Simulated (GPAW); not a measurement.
# A GW chain in GPAW: SnS2 (Berndtite-2T)

Aim: the G0W0 gap of SnS2 (Berndtite-2T) on PBE, step by step.

Program: GPAW 26.7.0. Level of theory: PBE and many-body steps on it, plane waves. Results are calculated unless marked as measured.

The database entry behind the starting cell differs from later determinations by our own check (c about 0.5 % short), so it need not match the best structure at ambient conditions.

### 1. Starting point

It takes space group P-3m1 (No. 164, trigonal). The conventional cell has a = 3.639 Å, b = 3.639 Å, c = 5.868 Å, α = 90.00°, β = 90.00°, γ = 120.00°. Sn has 6 S at 2.56 Å nearest. Nearest to S lie 3 Sn at 2.56 Å. Farther neighbours and most contacts between anions are not listed.

Coordinates:

```
Sn S
1.0
     3.63900    0.00000    0.00000
    -1.81950    3.15147    0.00000
     0.00000    0.00000    5.86800
Sn S
1 2
Direct
  0.00000 0.00000 0.00000
  0.33333 0.66667 0.25000
  0.66667 0.33333 0.75000
```

The cell and positions come from the Crystallography Open Database and are kept as given unless a step says otherwise.

### 2. Ground state

This step: GPAW 26.7.0; DFT, PBE, plane waves, PAW.

The ground-state density comes first.

Contents of run.py:

```python
import json
import numpy as np
from gpaw.mpi import world
from ase import Atoms
from gpaw import GPAW, PW, FermiDirac

atoms = Atoms(['Sn', 'S', 'S'],
    cell=[[3.6390000000, 0.0000000000, 0.0000000000],
      [-1.8195000000, 3.1514664444, 0.0000000000],
      [0.0000000000, 0.0000000000, 5.8680000000]],
    scaled_positions=[[0.0000000000, 0.0000000000, 0.0000000000],
      [0.3333333333, 0.6666666667, 0.2500000000],
      [0.6666666667, 0.3333333333, 0.7500000000]],
    pbc=(True, True, True))
calc = GPAW(mode=PW(450),
    xc='PBE',
    kpts={'size': (6, 6, 4), 'gamma': True},
    occupations=FermiDirac(0.001),
    nbands=-7,
    convergence={'density': 1e-6, 'bands': -3},
    maxiter=100,
    txt='gs.txt')
atoms.calc = calc
res = {'energy': atoms.get_potential_energy()}
kpts = calc.get_ibz_k_points()
res['kpts'] = kpts
res['eigenvalues'] = [calc.get_eigenvalues(kpt=k) for k in range(len(kpts))]
res['n_electrons'] = calc.get_number_of_electrons()
calc.write('gs.gpw')

if world.rank == 0:
    with open('result.json', 'w') as f:
        json.dump(res, f, default=lambda x: x.tolist())
```

Launch:

```sh
> mpirun -n 4 gpaw python run.py
```

Numbers of over 12 decimals in the logs are rounded to 6 here.

Log:

```text
__  _  _
 | _ |_)|_||  |
 |__||  | ||/\| - 26.7.0

Input parameters:
  mode=PW(ecut=450.000000),
  convergence={'density': 1e-06, 'bands': -3},
  kpts=MonkhorstPack(size=(6, 6, 4), gamma=True),
  maxiter=100,
  nbands=-7,
  occupations=Occupations(name='fermi-dirac', width=0.001, fixmagmom=False),
  xc=XC(name='PBE')
  [... matrices ...]
Diagonalizing LCAO Hamiltonian
Converting LCAO to pw mode

            S

         S

       Sn

Atoms  # Å, Bohr magnetons
|   | symbol |         x |        y |        z |    initial magnetic moments |
| 0 |     Sn |  0.000000 | 0.000000 | 0.000000 | ( 0.0000,  0.0000,  0.0000) |
| 1 |      S | -0.000000 | 2.100978 | 1.467000 | ( 0.0000,  0.0000,  0.0000) |
| 2 |      S |  1.819500 | 1.050489 | 4.401000 | ( 0.0000,  0.0000,  0.0000) |

Unit cell  # Å
| periodic |         x |        y |        z |  lengths |     angles |
|      yes |  3.639000 | 0.000000 | 0.000000 | 3.639000 |  90.000000 |
|      yes | -1.819500 | 3.151466 | 0.000000 | 3.639000 |  90.000000 |
|      yes |  0.000000 | 0.000000 | 5.868000 | 5.868000 | 120.000000 |

Number of symmetries: 12
Symmetry operations  # r_c * U_cc + t_c -> r_c
|    | kind |            matrix            |
|  0 |  σ   |  1, 1, 0,  0,-1, 0,  0, 0, 1 |
|  1 |  S6  |  1, 1, 0, -1, 0, 0,  0, 0,-1 |
|  2 |  E   |  1, 0, 0,  0, 1, 0,  0, 0, 1 |
|  3 |  C2  |  1, 0, 0, -1,-1, 0,  0, 0,-1 |
|  4 |  C2  |  0, 1, 0,  1, 0, 0,  0, 0,-1 |
|  5 |  C3  |  0, 1, 0, -1,-1, 0,  0, 0, 1 |
|  6 |  S6  |  0,-1, 0,  1, 1, 0,  0, 0,-1 |
|  7 |  σ   |  0,-1, 0, -1, 0, 0,  0, 0, 1 |
|  8 |  σ   | -1, 0, 0,  1, 1, 0,  0, 0, 1 |
|  9 |  i   | -1, 0, 0,  0,-1, 0,  0, 0,-1 |
| 10 |  C3  | -1,-1, 0,  1, 0, 0,  0, 0, 1 |
| 11 |  C2  | -1,-1, 0,  0, 1, 0,  0, 0,-1 |

BZ-sampling:
  Number of BZ points: 144
  Number of IBZ points: 24

  Monkhorst-Pack size: [6, 6, 4]
  Monkhorst-Pack shift: [0.083333, 0.083333, 0.125]

K-points  # in reciprocal-cell coordinates
|     |                                coordinates |     weight |
|   0 | (  0.00000000,   0.00000000,   0.00000000) | 0.00694444 |
|   1 | (  0.00000000,   0.00000000,   0.25000000) | 0.01388889 |
|   2 | (  0.00000000,   0.00000000,   0.50000000) | 0.00694444 |
|   3 | (  0.16666667,   0.00000000,  -0.25000000) | 0.04166667 |
|   4 | (  0.16666667,   0.00000000,   0.00000000) | 0.04166667 |
|   5 | (  0.16666667,   0.00000000,   0.25000000) | 0.04166667 |
|   6 | (  0.16666667,   0.00000000,   0.50000000) | 0.04166667 |
|   7 | (  0.33333333,  -0.16666667,   0.00000000) | 0.04166667 |
|   8 | (  0.33333333,  -0.16666667,   0.25000000) | 0.08333333 |
|   9 | (  0.33333333,  -0.16666667,   0.50000000) | 0.04166667 |
| ... |                                            |            |
|  23 | (  0.50000000,   0.50000000,   0.50000000) | 0.02083333 |

Plane wave coefficients: 1466
Cutoff: 450.000000 eV

Spin-components: 1 (collinear spins)
Bands:           20
Projectors:      16
Spin-degeneracy: 2
Datatype:        complex128

  Storage: CPU
  Wave functions: 11_220_480 bytes (2_805_120 per core)
  Projectors: 12_903_552 bytes (3_225_888 per core)
  [... matrices ...]
Parallelization:
  kpt:    4
  domain: 1
  band:   1

Density:
  Valence electrons: 26.0
  Components: 1
  Grid points: [18 18 30]
  Charge: 0.0  # |e|

Potential:
  Grid points: [18 18 30]

species:
  Sn:
    name:    Tin
    Z:       50.0
    valence: 14
    core:    36
    charge:  0.0  # [|e|]
    compensation charges:
      type: gauss
      rc: 0.38  # [Å]
      lmax: 2
    cutoffs:
      filter: 2.23  # [Å]
      core: 2.35  # [Å]
    projectors
    | kind |    occ | energy [eV] | rcut [Å] |
    |   5s |  2.000 |     -10.538 |    1.201 |
    |   5p |  2.000 |      -3.696 |    1.270 |
    |   4d | 10.000 |     -25.845 |    1.185 |
    |    s |        |      16.674 |    1.201 |
    |    p |        |      23.515 |    1.270 |
    |    d |        |       1.367 |    1.185 |

    Using partial waves for Sn as LCAO basis

  S:
    name:    Sulfur
    Z:       16.0
    valence: 6
    core:    10
    charge:  0.0  # [|e|]
    compensation charges:
      type: gauss
      rc: 0.24  # [Å]
      lmax: 2
    cutoffs:
      filter: 1.77  # [Å]
      core: 1.66  # [Å]
    projectors
    | kind |    occ | energy [eV] | rcut [Å] |
    |   3s |  2.000 |     -17.254 |    0.974 |
    |   3p |  4.000 |      -7.008 |    0.979 |
    |    s |        |       9.957 |    0.974 |
    |    p |        |      20.203 |    0.979 |
    |    d |        |       0.000 |    0.900 |

    Using partial waves for S as LCAO basis

Reference energy: -189725.933102  # eV

eigensolver:
  PPCG
  Converge bands: -3
  niter=2

density mixing:
  MSR1-Mixer
  Pratt-step length: 0.05
  Maximum mixing coefficient: 0.75
  Old densities: 10
  SVD Regularization: 0.005
  Good broyden scale: 1.0
  Trust region scale: 1.0
  Backstep threshold: 4.0
  History deletion threshold: 6.0
  Fourier metric: weight=20.0, sigma=0.015

occupation numbers:
  Fermi-Dirac:
    width: 0.0010  # eV

poisson solver:
  ecut: 3600.000000  # eV

xc functional:
  name: PBE with 2 nearest neighbor stencil

Initialization done in: 1.563 s

convergence criteria:
- Maximum integral of absolute [dens]ity change: 1e-06 electrons / valence electron
- Maximum [total energy] change in last 3 cyles: 0.0005 eV / valence electron
- Maximum integral of absolute [eigenst]ate change: 4e-08 eV^2 / valence electron
maximum number of iterations: 100

SCF iterations
|iter     |     time |      energy | eigst |  dens |
|iter:   1|  |  -13.730869 | +0.77 |       |
|iter:   2|  |  -13.642488 | -0.52 | -1.14 |
|iter:   3|  |  -13.317485 | -1.38 | -1.18 |
|iter:   4|  |  -13.284545 | -1.88 | -1.62 |
|iter:   5|  |  -13.284706 | -3.45 | -1.99 |
|iter:   6|  |  -13.284468c| -3.66 | -2.34 |
|iter:   7|  |  -13.284476c| -5.41 | -3.34 |
|iter:   8|  |  -13.284478c| -6.56 | -3.89 |
|iter:   9|  |  -13.284478c| -7.56c| -4.48 |
|iter:  10|  |  -13.284478c| -8.01c| -5.24 |
|iter:  11|  |  -13.284478c| -8.68c| -5.88 |
|iter:  12|  |  -13.284478c| -9.04c| -6.38c|

Converged in 12 steps
SCF loop duration: 2.731 s (0.228 s/step)
Energy contributions relative to reference atoms: (reference = -189725.933102)
  [... matrices ...]
Energy contributions:
  Kinetic:          24.658024
  Coulomb:         -22.180851
  Zero:              0.043539
  External:          0.000000
  Xc:              -15.805190
  Entropy:          -0.000000
  Spinorbit:         0.000000
  ----------------------------
  Free energy:     -13.284478
  Extrapolated:    -13.284478

dipole moment: (-6.043617, -10.467852, -19.491039)  # |e|*Ang

Fermi level: 5.506
Eigenvalues  # (at kpt = [0.000, 0.000, 0.000])
| band index |      eig [eV] | occ [0-2] |
|          0 |       -16.171 |     2.000 |
|        ... |               |           |
|          5 |        -9.090 |     2.000 |
|          6 |        -7.004 |     2.000 |
|          7 |        -0.870 |     2.000 |
|          8 |         4.126 |     2.000 |
|          9 |         4.126 |     2.000 |
|         10 |         4.410 |     2.000 |
|         11 |         4.410 |     2.000 |
|         12 |         4.786 |     2.000 |
|         13 |         6.766 |     0.000 |
|         14 |         8.428 |     0.000 |
|         15 |        10.216 |     0.000 |
|         16 |        10.216 |     0.000 |
|         17 |        13.682 |     0.000 |
|         18 |        14.255 |     0.000 |
|         19 |        14.255 |     0.000 |

Gap: 1.477 eV
Transition (v -> c):
  (s=0, k=0, n=12, [0.00, 0.00, 0.00]) -> (s=0, k=22, n=13, [0.50, 0.50, 0.25])
Direct/indirect transitions are different
Direct gap: 1.953 eV
Transition at: (s=0, k=22, n=12, [0.50, 0.50, 0.25])
# Writing to gs.gpw (mode='')
  [... matrices ...]
```

Elapsed: 6.2 s, on 4 MPI ranks of Intel Xeon Platinum 8488C (Sapphire Rapids), shared host; peak memory 0.66 GiB; 24 s of CPU time.

This step gave:

- total energy: -13.28 eV
- gap: 1.477 eV
- k of the valence top: 0, 0, 0
- k of the conduction bottom: 0.5, 0.5, 0.25
- least direct gap: 1.953 eV

The gap is indirect, with the least direct gap 0.48 eV higher.

### 3. Empty states on the mesh, 6×6×4 mesh, 442 bands

The sums over transitions need many empty states on a uniform mesh; this step solves for them.

Contents of run.py:

```python
import json
import numpy as np
from gpaw.mpi import world
from gpaw import GPAW

calc = GPAW('gs.gpw').fixed_density(kpts={'size': (6, 6, 4), 'gamma': True},
    parallel={'domain': 1, 'band': 1},
    txt='nscf.txt')
calc.diagonalize_full_hamiltonian(nbands=442)
calc.write('full.gpw', mode='all')
res = {}
kpts = calc.get_ibz_k_points()
res['kpts'] = kpts
res['eigenvalues'] = [calc.get_eigenvalues(kpt=k) for k in range(len(kpts))]
res['n_electrons'] = calc.get_number_of_electrons()

if world.rank == 0:
    with open('result.json', 'w') as f:
        json.dump(res, f, default=lambda x: x.tolist())
```

Launch:

```sh
> mpirun -n 4 gpaw python run.py
```

Log:

```text
Diagonalizing LCAO Hamiltonian
Converting LCAO to pw mode
convergence criteria:
- Maximum integral of absolute [eigenst]ate change: 4e-08 eV^2 / valence electron
maximum number of iterations: 100

SCF iterations
|iter     |     time |      energy | eigst |  dens |
|iter:   1|  |             | +0.76 |       |
|iter:   2|  |             | -0.58 |       |
|iter:   3|  |             | -1.94 |       |
[...]
|iter:   7|  |             | -6.05 |       |
|iter:   8|  |             | -7.07 |       |
|iter:   9|  |             | -7.66c|       |
SCF steps: 9
  __  _  _
 | _ |_)|_||  |
 |__||  | ||/\| - 26.7.0

Input parameters:
  mode=PW(ecut=450.000000),
  convergence={'density': 1e-06, 'bands': -3},
  gpts=array([18, 18, 30]),
  kpts=MonkhorstPack(size=(6, 6, 4), gamma=True),
  maxiter=100,
  nbands=20,
  occupations=Occupations(name='fermi-dirac', width=0.001, fixmagmom=False),
  parallel={'domain': 1, 'band': 1},
  xc=XC(name='PBE')
Matrix size: 1466x1466
# Writing to full.gpw (mode='all')
  [... matrices ...]

timing:  # [seconds]
  Total: 13.805  # ━━━━━━━━━━━━━━━━━━━━━━━━━━━━━━━━━━━━━━━━━━━━━━━━━━━━━━━━━━
```

Elapsed: 19 s, on 4 MPI ranks; peak memory 1.6 GiB; 74 s of CPU time.

Numbers from this step:

| Quantity | Value |
| --- | --- |
| gap | 1.477 eV |
| k of the valence top | 0, 0, 0 |
| k of the conduction bottom | 0.5, 0.5, 0.25 |
| least direct gap | 1.953 eV |
| k points computed | 24 |
| lowest point of the top converged band, above the valence top | 187.8575 eV |

On this mesh the gap is 1.477 eV.

### 4. Screening and self-energy, 6×6×4 mesh, 200 bands, screening to 120 eV

Now the one-shot GW correction: screening in the RPA, then the self-energy of the levels asked for.

This step: G0W0 on PBE, plane waves, PAW.

Contents of run.py:

```python
import json
import numpy as np
from gpaw.mpi import world
from gpaw.response.g0w0 import G0W0

gw = G0W0('full.gpw',
    filename='gw',
    kpts=[0, 22],
    bands=(11, 15),
    ecut=120,
    nbands=200,
    integrate_gamma='WS',
    ppa=True)
gw.calculate()
res = {mode: {k: v for k, v in r.items() if k != 'sigma_eskwn'}
       for mode, r in gw.all_results.items()}

if world.rank == 0:
    with open('result.json', 'w') as f:
        json.dump(res, f, default=lambda x: x.tolist())
```

Launch:

```sh
> mpirun -n 4 gpaw python run.py
```

Log:

```text
Using integrator: PointIntegrator
FrequencyGridDescriptor(from 0.000+0.000j to 0.000+27.211j eV, 2 points)
Nonperiodic BCs:  [False False False]
Using integrator: PointIntegrator
FrequencyGridDescriptor(from 0.000+0.000j to 0.000+27.211j eV, 2 points)
Nonperiodic BCs:  [False False False]
  ___  _ _ _
 |   || | | |
 | | || | | |
 |__ ||_____|
 |___|

BZ k-points: Symmetries present (total): 12

  [... matrices ...]
144 k-points: 6 x 6 x 4 Monkhorst-Pack grid + [1/12,1/12,1/8]
24 k-points in the irreducible part of the Brillouin zone
       k-points in crystal coordinates                weights
   0:     0.00000000    0.00000000    0.00000000          1/144
   1:     0.00000000    0.00000000    0.25000000          2/144
   2:     0.00000000    0.00000000    0.50000000          1/144
   3:     0.16666667    0.00000000   -0.25000000          6/144
   4:     0.16666667    0.00000000    0.00000000          6/144
   5:     0.16666667    0.00000000    0.25000000          6/144
   6:     0.16666667    0.00000000    0.50000000          6/144
   7:     0.33333333   -0.16666667    0.00000000          6/144
   8:     0.33333333   -0.16666667    0.25000000         12/144
   9:     0.33333333   -0.16666667    0.50000000          6/144
          ...
  23:     0.50000000    0.50000000    0.50000000          3/144

Distributing spins, k-points and bands (1 x 2 x 4) over 4 processes
Number of blocks: 1

Quasi particle states:
k-points (IBZ indices): [0, 22]
Band range: (11, 15)
  [... matrices ...]
Computational parameters:
Plane wave cut-off: 120 eV
Number of bands: 200
Coulomb cutoff: None
Broadening: 0.1 eV

fxc modes: GW
Kernel: RPA
Using Godby-Needs plasmon-pole approximation:
  Fitting energy: i*E0, E0 = 1.000 Hartree
Summing all q:

Calculating screened Coulomb potential
No Coulomb truncation
FrequencyGridDescriptor(from 0.000+0.000j to 0.000+27.211j eV, 2 points)
Removing empty qpoint cache files...

Calculating chi0 body with:
    Ground state adapter containing:
    Number of spins: 1
    Number of kpoints: 144
    Number of irreducible kpoints: 24
    Number of completely occupied states: 13
    Number of partially occupied states: 13
    Occupied states memory: 1.928101 M / cpu

    Linear response parametrization:
    q_c: [1.3877787807814457e-17, 1.3877787807814457e-17, 0.0]
    Number of frequency points: 2
    Planewave cutoff: 120.0
    Number of bands: 200
    Number of planewaves: 197
    Broadening (eta): 1e-06
    comm.size: 4
    kncomm.size: 4
    blockcomm.size: 1

    Memory estimate of potentially large arrays:
        chi0_wGG: 1.184357 M / cpu
Integrating chi0 body.

Symmetries of q_c:
    Direct symmetries (Uq -> q): 12
    Indirect symmetries (TUq -> q): 0
In total 12 allowed symmetries.

  [... matrices ...]
24 groups of equivalent kpoints. 83.333333% reduction.

Integral kind: response function
Integrating chi0 head and wings.

Symmetries of q_c:
    Direct symmetries (Uq -> q): 12
    Indirect symmetries (TUq -> q): 0
In total 12 allowed symmetries.

  [... matrices ...]
24 groups of equivalent kpoints. 83.333333% reduction.

Integral kind: response function wings

Calculating chi0 body with:
    Ground state adapter containing:
    Number of spins: 1
    Number of kpoints: 144
    Number of irreducible kpoints: 24
    Number of completely occupied states: 13
    Number of partially occupied states: 13
[... the further q-points ...]

Results:
f:      Occupation numbers
eps:     KS-eigenvalues [eV]
vxc:     KS vxc [eV]
exx:     Exact exchange [eV]
sigma:   Self-energies [eV]
dsigma:  Self-energy derivatives
Z:       Renormalization factors
qp:      QP-energies [eV]

k-point 0 (0): (0.000, 0.000, 0.000)                GW
band       f     eps     vxc     exx   sigma  dsigma       Z      qp
                                                                   GW
  11   1.000   4.410 -15.939 -18.320   1.750  -0.300   0.769   3.924
  12   1.000   4.786 -15.788 -18.448   1.947  -0.303   0.768   4.239
  13   0.000   6.766 -15.586 -11.770  -3.258  -0.248   0.801   7.213
  14   0.000   8.428 -12.204  -7.838  -4.003  -0.232   0.812   8.723

k-point 1 (22): (0.500, 0.500, 0.250)                GW
band       f     eps     vxc     exx   sigma  dsigma       Z      qp
                                                                   GW
  11   1.000   4.059 -15.023 -17.884   2.057  -0.302   0.768   3.442
  12   1.000   4.310 -15.700 -18.210   1.821  -0.300   0.769   3.780
  13   0.000   6.263 -14.352 -10.713  -3.126  -0.254   0.797   6.673
  14   0.000   9.347 -11.906  -7.410  -4.131  -0.240   0.806   9.641
```

It took 4.3 min on 4 MPI ranks; peak memory 1.7 GiB.

This step gave:

```
G0W0 gap on the points computed              : 2.433 eV
least direct G0W0 gap on the computed points : 2.893 eV
Z at the valence top                         : 0.7676
Z at the conduction bottom                   : 0.7975
starting gap on the mesh                     : 1.477 eV
k of the valence top                         : 0, 0, 0
k of the conduction bottom                   : 0.5, 0.5, 0.25
```

The gap on the mesh goes from 1.48 eV to 2.43 eV, a correction of +0.96 eV.

Limits: finite bands, cutoff and mesh; no spin-orbit coupling. v1 is the top filled band, c1 the lowest empty one. The levels before and after the correction (eV, zero at the valence-band top of each column):

```
           conduction bottom  valence top
Kohn-Sham               1.48         0.00
     G0W0               2.43         0.00
```

```csv
,level,energy (eV)
Kohn-Sham,Γ v2,-0.376
Kohn-Sham,Γ v1,0.000
Kohn-Sham,Γ c1,1.980
Kohn-Sham,Γ c2,3.642
Kohn-Sham,(0.5 0.5 0.25) v2,-0.727
Kohn-Sham,(0.5 0.5 0.25) v1,-0.476
Kohn-Sham,(0.5 0.5 0.25) c1,1.477
Kohn-Sham,(0.5 0.5 0.25) c2,4.561
G0W0,Γ v2,-0.316
G0W0,Γ v1,0.000
G0W0,Γ c1,2.973
G0W0,Γ c2,4.484
G0W0,(0.5 0.5 0.25) v2,-0.798
G0W0,(0.5 0.5 0.25) v1,-0.460
G0W0,(0.5 0.5 0.25) c1,2.433
G0W0,(0.5 0.5 0.25) c2,5.402
```

### 5. Where the time went

Times are wall times on 4 MPI ranks of Intel Xeon Platinum 8488C (Sapphire Rapids), shared host, good to a factor of about two.

| step | time | share | memory (GiB) |
| --- | --- | --- | --- |
| ground state | 6.2 s | 2 % | 0.66 |
| empty states on the mesh | 19 s | 7 % | 1.6 |
| screening and self-energy | 4.3 min | 91 % | 1.7 |

### 6. Results

- PBE gap: 1.48 eV, indirect
- G0W0 gap on the mesh: 2.43 eV
- GW settings: 6×6×4 mesh, 200 bands, screening to 120 eV, Godby-Needs plasmon pole
- known limits: not at the basis limit; no spin-orbit coupling

G0W0 moves the gap on the mesh from 1.48 eV to 2.43 eV (+0.96 eV), with Z of 0.77 and 0.80 at the edges. Only 2 of the mesh's irreducible points were corrected, so a valley elsewhere could overtake. The dearest step here is «screening and self-energy». Bands and cutoff are finite, so the gap is not at the basis limit. The miss can reach some tenths of an eV and take either sign; the mesh is an error of its own. These stock PAW sets were not made for GW. In the G0W0 run levels were corrected at 2 k points alone, so a gap called «on the mesh» is the least over those, and an edge elsewhere would be missed. The many-body steps are scalar-relativistic: spin-orbit coupling is not in them.

[Paths, hosts, dates, memory and timing lines, banners, echoed tables and standing remarks are left out of the program output.]

[Logs are printed without paths, hosts, clocks, repeated set-up lines and the standing remarks that a program may print on its own settings, such as how far it seeks lower states.]

[Runs of the session that timed out or met a known fault of the program may be left out.]

[Hosts, paths, dates, database ids (printed as entryN), source tags and the programs' standing remarks are cut or masked in the printed files.]
